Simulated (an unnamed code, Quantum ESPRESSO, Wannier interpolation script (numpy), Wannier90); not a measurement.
# LiTiTe2: anomalous Hall and Nernst conductivities from Wannier functions, part 2 of 3

Wanted: a Wannier model of LiTiTe2 with spin–orbit coupling, checked against the run, and its Hall response.

Quantum ESPRESSO and Wannier90; PBE, plane waves, spinors with spin–orbit coupling; Wannier interpolation.

So far. Step 2 (Self-consistent run): The run ends ferromagnetic, in the typed pattern. Step 6 (Another try): Every frozen state needs a function of its own, and at some k-point this window holds more states than there are functions. The top of the frozen window has to come down.

**7. Wannier90**

Level of this step: PBE plane-wave DFT on spinors with spin-orbit coupling, PseudoDojo norm-conserving fully relativistic potentials; Wannier functions (Wannier90).

The subspace is chosen for smoothness across the zone with the frozen states kept; with no localisation steps the functions are the projections of the trial orbitals on that subspace.

w.win

```
num_wann = 28
num_bands = 44
exclude_bands = 1-30
dis_win_max = 17.98
dis_froz_max = 12.41
dis_num_iter = 100
dis_conv_tol = 1e-7
dis_mix_ratio = 0.8
num_iter = 0
conv_tol = 1e-6
conv_window = 4
num_print_cycles = 50
guiding_centres = true
spinors = true
spn_formatted = true
write_u_matrices = true
begin projections
f=0.000000,0.000000,0.000000:s;d
f=0.333333,0.666667,0.238636:s;p
f=0.666667,0.333333,0.761364:s;p
end projections
begin unit_cell_cart
ang
 4.00214553 0.00000000 0.00000000
 -2.00107277 3.46595970 0.00000000
 0.00000000 0.00000000 6.87854798
end unit_cell_cart
begin atoms_frac
Li 0.00000000 0.00000000 0.50000000
Ti 0.00000000 0.00000000 0.00000000
Te 0.33333333 0.66666667 0.23863635
Te 0.66666667 0.33333333 0.76136365
end atoms_frac
mp_grid = 4 4 3
begin kpoints
 0.0000000000 0.0000000000 0.0000000000
 0.0000000000 0.0000000000 0.3333333333
 0.0000000000 0.0000000000 0.6666666667
 ... (the rest of the uniform mesh)
end kpoints
```

The run is started by

```
$ OMP_NUM_THREADS=1 mpirun -n 4 wannier90.x w > wannier90.out
```

Output:

```text
[excerpt: banners, tables of k-points and intermediate centres left out]
                                    SYSTEM
                                    ------
                              Lattice Vectors (Ang)
                    a_1     4.002146   0.000000   0.000000
                    a_2    -2.001073   3.465960   0.000000
                    a_3     0.000000   0.000000   6.878548
                   Unit Cell Volume:      95.41423  (Ang^3)
                        Reciprocal-Space Vectors (Ang^-1)
                    b_1     1.569954   0.906413  -0.000000
                    b_2     0.000000   1.812827   0.000000
                    b_3     0.000000  -0.000000   0.913446
 *----------------------------------------------------------------------------*
 |   Site       Fractional Coordinate          Cartesian Coordinate (Ang)     |
 +----------------------------------------------------------------------------+
 | li   1   0.00000   0.00000   0.50000   |    0.00000   0.00000   3.43927    |
 | ti   1   0.00000   0.00000   0.00000   |    0.00000   0.00000   0.00000    |
 | te   1   0.33333   0.66667   0.23864   |   -0.00000   2.31064   1.64147    |
 | te   2   0.66667   0.33333   0.76136   |    2.00107   1.15532   5.23708    |
 *----------------------------------------------------------------------------*
[... cut ...]
  WF centre and spread   10  ( -0.000150,  0.007699,  0.000413 )     1.54008681
  WF centre and spread   11  (  0.000081,  0.000126,  0.000130 )     1.36711946
  WF centre and spread   12  ( -0.000241, -0.006753,  0.000909 )     1.54143612
  WF centre and spread   13  ( -0.004346,  2.312672,  1.616389 )     1.73303839
  WF centre and spread   14  (  0.000154,  2.311781,  1.613033 )     1.73865531
  WF centre and spread   15  ( -0.008512,  2.314700,  1.663256 )     3.17528428
  WF centre and spread   16  (  0.000766,  2.315644,  1.668527 )     3.09763115
  WF centre and spread   17  ( -0.004040,  2.333742,  1.738323 )     2.75481017
  WF centre and spread   18  (  0.000255,  2.351015,  1.720221 )     2.76828356
  WF centre and spread   19  (  0.000317,  2.288223,  1.738669 )     2.75359258
  WF centre and spread   20  (  0.000189,  2.262364,  1.713148 )     2.77482011
  WF centre and spread   21  (  1.997101,  1.157303,  5.260022 )     1.71990664
  WF centre and spread   22  (  2.001327,  1.156805,  5.254301 )     1.66793661
  WF centre and spread   23  (  1.990213,  1.159786,  5.213332 )     3.16694361
  WF centre and spread   24  (  2.001499,  1.155601,  5.208399 )     3.05080421
  WF centre and spread   25  (  2.003516,  1.133563,  5.142400 )     2.75896699
  WF centre and spread   26  (  2.001719,  1.132564,  5.099983 )     2.63534951
  WF centre and spread   27  (  2.001591,  1.181500,  5.141021 )     2.75724391
  WF centre and spread   28  (  2.001347,  1.180229,  5.096154 )     2.63592814
  Sum of centres and spreads ( 15.643997, 28.027607, 54.223333 )    72.46127184
         Spreads (Ang^2)       Omega I      =    48.724171746
        ================       Omega D      =     3.197664716
                               Omega OD     =    20.539435470
    Final Spread (Ang^2)       Omega Total  =    72.461271932
 Writing checkpoint file w.chk... done
 *---------------------------------------------------------------------------*
 |                               PLOTTING                                    |
 *---------------------------------------------------------------------------*
 *===========================================================================*
 *===========================================================================*
 All done: wannier90 exiting
```

Hardware: 4 MPI ranks of Arm Neoverse V2, shared host.

Wannier90's subspace iteration was stopped at its cap, which is common practice; the check of the interpolation is the first test of the model.

This step gave:

```
gauge-invariant spread : 48.72 Å²
diagonal spread        : 3.198 Å²
off-diagonal spread    : 20.54 Å²
total spread           : 72.46 Å²
```

**8. Check of the interpolation**

Before any sum the model is held against the path.

w.win

```
(the same file with)
geninterp = true
```

The run is started by

```
$ OMP_NUM_THREADS=1 postw90.x w > geninterp.out
```

Output:

```text
[excerpt: banners, tables of k-points and intermediate centres left out]
                                    SYSTEM
                                    ------
                              Lattice Vectors (Ang)
                    a_1     4.002146   0.000000   0.000000
                    a_2    -2.001073   3.465960   0.000000
                    a_3     0.000000   0.000000   6.878548
                   Unit Cell Volume:      95.41423  (Ang^3)
                        Reciprocal-Space Vectors (Ang^-1)
                    b_1     1.569954   0.906413  -0.000000
                    b_2     0.000000   1.812827   0.000000
                    b_3     0.000000  -0.000000   0.913446
 *----------------------------------------------------------------------------*
 |   Site       Fractional Coordinate          Cartesian Coordinate (Ang)     |
 +----------------------------------------------------------------------------+
 | li   1   0.00000   0.00000   0.50000   |    0.00000   0.00000   3.43927    |
 | ti   1   0.00000   0.00000   0.00000   |    0.00000   0.00000   0.00000    |
 | te   1   0.33333   0.66667   0.23864   |   -0.00000   2.31064   1.64147    |
 | te   2   0.66667   0.33333   0.76136   |    2.00107   1.15532   5.23708    |
 *----------------------------------------------------------------------------*
 *-------------------------------- POSTW90 -----------------------------------*
 |  Number of Wannier Functions               :                28             |
 |  Number of electrons per state             :                 1             |
 |  Scissor shift applied to conduction bands :             0.000             |
 |  Number of valence bands                   :       not defined             |
 |  Fermi energy (eV)                         :             0.000             |
[... cut ...]
 *----------------------------------------------------------------------------*
 *----------------------------------------------------------------------------*
 *------------------------Generic Band Interpolation--------------------------*
 |  Compute Properties at given k-points      :                 T             |
 |  Calculate band gradients                  :                 F             |
 |  Write data into a single file             :                 T             |
 *----------------------------------------------------------------------------*
 *---------------------------------- K-MESH ----------------------------------*
 +----------------------------------------------------------------------------+
 |                    Distance to Nearest-Neighbour Shells                    |
 |                    ------------------------------------                    |
 |          Shell             Distance (Ang^-1)          Multiplicity         |
 |          -----             -----------------          ------------         |
 +----------------------------------------------------------------------------+
 | The b-vectors are chosen automatically                                     |
 | The following shells are used:                       1,  2                 |
 +----------------------------------------------------------------------------+
 |                        Shell   # Nearest-Neighbours                        |
 |                        -----   --------------------                        |
 |                          1               2                                 |
 |                          2               6                                 |
 +----------------------------------------------------------------------------+
 | Completeness relation is fully satisfied [Eq. (B1), PRB 56, 12847 (1997)]  |
 +----------------------------------------------------------------------------+
 |                  b_k Vectors (Ang^-1) and Weights (Ang^2)                  |
 |                  ----------------------------------------                  |
 |            No.         b_k(x)      b_k(y)      b_k(z)        w_b           |
 |            ---        --------------------------------     --------        |
 +----------------------------------------------------------------------------+
 |                           b_k Directions (Ang^-1)                          |
 |                           -----------------------                          |
 |            No.           x           y           z                         |
 |            ---        --------------------------------                     |
 +----------------------------------------------------------------------------+
 Reading restart information from file w.chk :
 written on   at 22:06:57 ... done
 *---------------------------------------------------------------------------*
 |                      Generic Band Interpolation routines                  |
 *---------------------------------------------------------------------------*
 |                                All done.                                  |
 *---------------------------------------------------------------------------*
 *===========================================================================*
 *===========================================================================*
 All done: postw90 exiting
```

Wannier model against the run's bands. Electronic bands along the path, in eV, zero at the Fermi level; # counts the bands kept:

| point | #10 | #11 | #12 | #13 | #14 | #15 | #16 | #17 |
| --- | --- | --- | --- | --- | --- | --- | --- | --- |
| Γ | -0.32 | -0.26 | -0.25 | -0.24 | 0.00 | 0.04 | 0.62 | 0.62 |
| halfway | -1.57 | -1.21 | -1.18 | -0.47 | 0.27 | 0.33 | 0.37 | 1.10 |
| M | -2.18 | -2.10 | -2.08 | -0.60 | 0.16 | 0.27 | 0.48 | 1.18 |
| halfway | -2.91 | -2.59 | -2.50 | -0.05 | 0.32 | 0.44 | 0.76 | 1.14 |
| K | -3.07 | -2.94 | -2.92 | -0.02 | 0.41 | 0.50 | 0.84 | 1.15 |
| halfway | -2.04 | -1.44 | -1.28 | -0.30 | 0.39 | 0.47 | 0.57 | 1.10 |
| Γ | -0.32 | -0.26 | -0.25 | -0.24 | 0.00 | 0.04 | 0.62 | 0.62 |
| halfway | -0.58 | -0.34 | -0.33 | -0.05 | -0.01 | 0.09 | 0.61 | 0.61 |
| A | -0.68 | -0.34 | -0.34 | -0.08 | -0.05 | 0.17 | 0.59 | 0.60 |
| halfway | -2.04 | -1.48 | -1.33 | -0.48 | 0.34 | 0.40 | 0.66 | 1.22 |
| L | -2.10 | -1.60 | -1.57 | -0.89 | -0.11 | 0.27 | 0.47 | 1.14 |

The same for DFT:

| point | #10 | #11 | #12 | #13 | #14 | #15 | #16 | #17 |
| --- | --- | --- | --- | --- | --- | --- | --- | --- |
| Γ | -0.32 | -0.26 | -0.25 | -0.24 | 0.00 | 0.04 | 0.62 | 0.62 |
| M | -2.18 | -2.10 | -2.08 | -0.60 | 0.16 | 0.27 | 0.48 | 1.18 |
| K | -2.93 | -2.92 | -2.88 | 0.05 | 0.44 | 0.50 | 0.94 | 1.20 |
| Γ | -0.32 | -0.26 | -0.25 | -0.24 | 0.00 | 0.04 | 0.62 | 0.62 |
| A | -0.68 | -0.34 | -0.34 | -0.09 | -0.05 | 0.15 | 0.59 | 0.60 |
| L | -2.11 | -1.56 | -1.55 | -0.86 | -0.09 | 0.27 | 0.48 | 1.14 |

Read from the output:

```
miss along the path near the Fermi energy, r.m.s.  : 0.0205 eV
miss along the path near the Fermi energy, largest : 0.1014 eV
```

**9. Hall conductivity by postw90**

postw90 sums the same curvature point by point at zero temperature, here on a coarse mesh as a check of size and sign.

w.win

```
(the same file with)
berry = true
berry_task = ahc
berry_kmesh = 24 24 18
berry_curv_adpt_kmesh = 5
berry_curv_adpt_kmesh_thresh = 100
fermi_energy_min = 8.6299
fermi_energy_max = 10.6299
fermi_energy_step = 0.1
```

The run is started by

```
$ OMP_NUM_THREADS=1 mpirun -n 4 postw90.x w > ahc.out
```

Output:

```text
[excerpt: banners, tables of k-points and intermediate centres left out]
                                    SYSTEM
                                    ------
                              Lattice Vectors (Ang)
                    a_1     4.002146   0.000000   0.000000
                    a_2    -2.001073   3.465960   0.000000
                    a_3     0.000000   0.000000   6.878548
                   Unit Cell Volume:      95.41423  (Ang^3)
                        Reciprocal-Space Vectors (Ang^-1)
                    b_1     1.569954   0.906413  -0.000000
                    b_2     0.000000   1.812827   0.000000
                    b_3     0.000000  -0.000000   0.913446
 *----------------------------------------------------------------------------*
 |   Site       Fractional Coordinate          Cartesian Coordinate (Ang)     |
 +----------------------------------------------------------------------------+
 | li   1   0.00000   0.00000   0.50000   |    0.00000   0.00000   3.43927    |
 | ti   1   0.00000   0.00000   0.00000   |    0.00000   0.00000   0.00000    |
 | te   1   0.33333   0.66667   0.23864   |   -0.00000   2.31064   1.64147    |
 | te   2   0.66667   0.33333   0.76136   |    2.00107   1.15532   5.23708    |
 *----------------------------------------------------------------------------*
 *-------------------------------- POSTW90 -----------------------------------*
 |  Number of Wannier Functions               :                28             |
 |  Number of electrons per state             :                 1             |
 |  Scissor shift applied to conduction bands :             0.000             |
 |  Number of valence bands                   :       not defined             |
 |  Fermi energy     :      21 steps from    8.630 to   10.630 eV             |
[... cut ...]
 ==========    -4.2096    -0.4745  -369.2787
 Fermi energy (ev):    9.6299
  Points triggering refinement:   18( 0.17%)
 AHC (S/cm)       x          y          z
 ==========    -0.7803    -3.0922  -192.9585
 Fermi energy (ev):    9.7299
  Points triggering refinement:   11( 0.11%)
 AHC (S/cm)       x          y          z
 ==========    -3.7473   -11.9331   -21.4936
 Fermi energy (ev):    9.8299
  Points triggering refinement:   10( 0.10%)
 AHC (S/cm)       x          y          z
 ==========   -17.1893    -3.1668    -2.7231
 Fermi energy (ev):    9.9299
  Points triggering refinement:  106( 1.02%)
 AHC (S/cm)       x          y          z
 ==========   -35.0772    34.7054   118.8857
 Fermi energy (ev):   10.0299
  Points triggering refinement:   79( 0.76%)
 AHC (S/cm)       x          y          z
 ==========    -6.1633     6.4318    60.4875
 Fermi energy (ev):   10.1299
  Points triggering refinement:   19( 0.18%)
 AHC (S/cm)       x          y          z
 ==========    13.9375    14.9728   -17.8358
 Fermi energy (ev):   10.2299
  Points triggering refinement:    8( 0.08%)
 AHC (S/cm)       x          y          z
 ==========     1.0092   -16.9214   -18.5864
 Fermi energy (ev):   10.3299
  Points triggering refinement:  126( 1.22%)
 AHC (S/cm)       x          y          z
 ==========     6.3940   -12.0983   358.6968
 Fermi energy (ev):   10.4299
  Points triggering refinement:   66( 0.64%)
 AHC (S/cm)       x          y          z
 ==========    -4.7630    38.4341   -50.4626
 Fermi energy (ev):   10.5299
  Points triggering refinement:   26( 0.25%)
 AHC (S/cm)       x          y          z
 ==========     2.3142    -0.4305    -2.6658
 Fermi energy (ev):   10.6299
  Points triggering refinement:   16( 0.15%)
 AHC (S/cm)       x          y          z
 ==========    -1.2211    -2.6565    -2.7425
 *===========================================================================*
 *===========================================================================*
 All done: postw90 exiting
```

The job ended (4 MPI ranks).

T = 0 K, mesh [24, 24, 18]. The anomalous Hall conductivity by shift of the Fermi energy, zero at the Fermi energy typed for the model:

| shift of the Fermi energy (eV) | yz (S/cm) | zx (S/cm) | xy (S/cm) |
| --- | --- | --- | --- |
| -1.000 | -0.7 | -0.2 | 43.9 |
| -0.900 | -3.8 | -13 | 82.9 |
| -0.800 | 3.4 | -10.9 | 137 |
| -0.700 | 5.5 | -10.2 | 150 |
| -0.600 | 4.5 | -16.8 | 245 |
| -0.500 | 4.8 | -4 | 277 |
| -0.400 | 2.5 | -8.6 | 513 |
| -0.300 | -3 | -10.7 | 442 |
| -0.200 | -14.4 | -7.9 | -452 |
| -0.100 | -4.2 | -0.5 | -369 |
| 0.000 | -0.8 | -3.1 | -193 |
| 0.100 | -3.7 | -11.9 | -21.5 |
| 0.200 | -17.2 | -3.2 | -2.7 |
| 0.300 | -35.1 | 34.7 | 119 |
| 0.400 | -6.2 | 6.4 | 60.5 |
| 0.500 | 13.9 | 15 | -17.8 |
| 0.600 | 1 | -16.9 | -18.6 |
| 0.700 | 6.4 | -12.1 | 359 |
| 0.800 | -4.8 | 38.4 | -50.5 |
| 0.900 | 2.3 | -0.4 | -2.7 |
| 1.000 | -1.2 | -2.7 | -2.7 |

The scan is centred on the Fermi energy typed for the model. At zero temperature and on this coarse mesh it is a rough check: at zero shift it gives (-1, -3, -193) S/cm, and the dense sum at 300 K, made further on, gives (0, 0, -152).

[end of part 2 of 3]

[Logs and program files are shortened in this print: banners, set-up blocks, solver, clock and traceback lines can be left out without a mark of their own.]

[Logs are printed without paths, hosts, clocks, repeated set-up lines and the standing remarks that a program may print on its own settings, such as how far it seeks lower states.]

[Hosts, paths, dates, database ids (printed as entryN), source tags and the programs' standing remarks are cut or masked in the printed files.]

[Where a cell is said to come from a database of computed structures, the database is the Materials Project.]

[Lattice constants of own cells that a recipe calls measured were typed without a cited source.]

[This study's Quantum ESPRESSO runs used version 7.5.]
